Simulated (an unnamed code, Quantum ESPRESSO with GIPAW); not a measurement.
# From a shielding tensor to span, skew and asymmetry: 7Li in LiH2N

A GIPAW calculation (PBEsol, plane-wave PAW, Quantum ESPRESSO with GIPAW in a patched development version; no macroscopic shape term) gives this shielding tensor, in ppm and Cartesian axes, for one Li site of LiH2N (atom 3; LiN3; site symmetry 1):

```
     84.197       -1.752       -3.255
     -3.265       72.772        4.378
     -2.692        4.726       80.032
```

The cell is the Cc form of a database entry, atoms relaxed, static and at 0 K.

Shifts follow from reference lines fitted to measured solids with this functional and these files. 7Li: δ = (87.45 − σ), zero at aqueous Li+, fitted to 8 measured values, from Li2CO3, Li2O, Li2S, Li2Si2O5, LiBr, LiCl, LiF and LiPF6, with a scatter of 0.96 ppm r.m.s., with σ taken with the shape term of a sphere (6.6 ppm here). Kinds of site that fitted badly were split off after the misses were seen, so the scatter is that of the points kept.

**Task.** Find the isotropic shielding, the principal values, span and skew, and the reduced anisotropy and asymmetry, and turn them into shifts.

1. The isotropic value is a third of the trace: (84.197 + 72.772 + 80.032) / 3 = 79.00 ppm.

2. Line positions depend to first order on the symmetric part alone, (σ + σᵀ)/2. The antisymmetric part, at most 0.76 ppm here, drops out. Less the isotropic value, the symmetric part is

```
      5.197       -2.508       -2.974
     -2.508       -6.228        4.552
     -2.974        4.552        1.032
```

3. For this traceless matrix D, let p = tr(D²)/6 = 23.10 and q = det(D)/2 = -12.29. With φ = arccos(q / p^(3/2)) / 3 = 32.12°, the eigenvalues are 2√p cos(φ + 120°·m): 8.14, 0.36 and -8.50. So σ11 = 70.50, σ22 = 79.36 and σ33 = 87.14 ppm.

4. Span Ω = σ33 − σ11 = 16.64 ppm. Skew κ = 3(σ_iso − σ22)/Ω = -0.06.

5. In the Haeberlen order, zz is the value farthest from σ_iso (70.50), yy the nearest (79.36). The reduced anisotropy is σ_zz − σ_iso = -8.50 ppm and η = (σ_yy − σ_xx)/(σ_zz − σ_iso) = 0.92.

6. On the shift scale δ = (87.45 − σ − 6.62): δ_iso = 1.83 ppm, δ11 = 10.32, δ22 = 1.47, δ33 = -6.32 ppm. From the shielding alone, a static powder pattern of a rigid site has its edges at δ11 and δ33 and its peak at δ22; the quadrupolar coupling of this nucleus reshapes it and can swamp it. The line's scatter, 0.96 ppm, is the least error to expect on δ_iso. The sphere's term is a rough estimate taken as isotropic; its anisotropy can move the principal values by a few ppm, most in hexagonal and trigonal cells, where this build's susceptibility is unreliable.

Measured cost of this study's runs, whether or not they are used above (PBEsol, LiH2N, 8 atoms, k-mesh 6×6×4, cutoff 55 Ry), all on 4 MPI ranks of Arm Neoverse V1, shared host:

| program | run | wall time |
| --- | --- | --- |
| Quantum ESPRESSO's pw.x | SCF | 17 s |
| Quantum ESPRESSO's gipaw.x | NMR shieldings | 4.6 min |

Each time is that of one step. Some steps read the files of earlier runs, which need not all be listed here.

[Banner, clock, file and message-heading lines were taken out of the pw.x and gipaw.x logs.]

[Logs are printed without paths, hosts, clocks, repeated set-up lines and the standing remarks that a program may print on its own settings, such as how far it seeks lower states.]

[Hosts, paths, dates, database ids (printed as entryN), source tags and the programs' standing remarks are cut or masked in the printed files.]

[This study's Quantum ESPRESSO runs used a patched development version (8.0dev).]
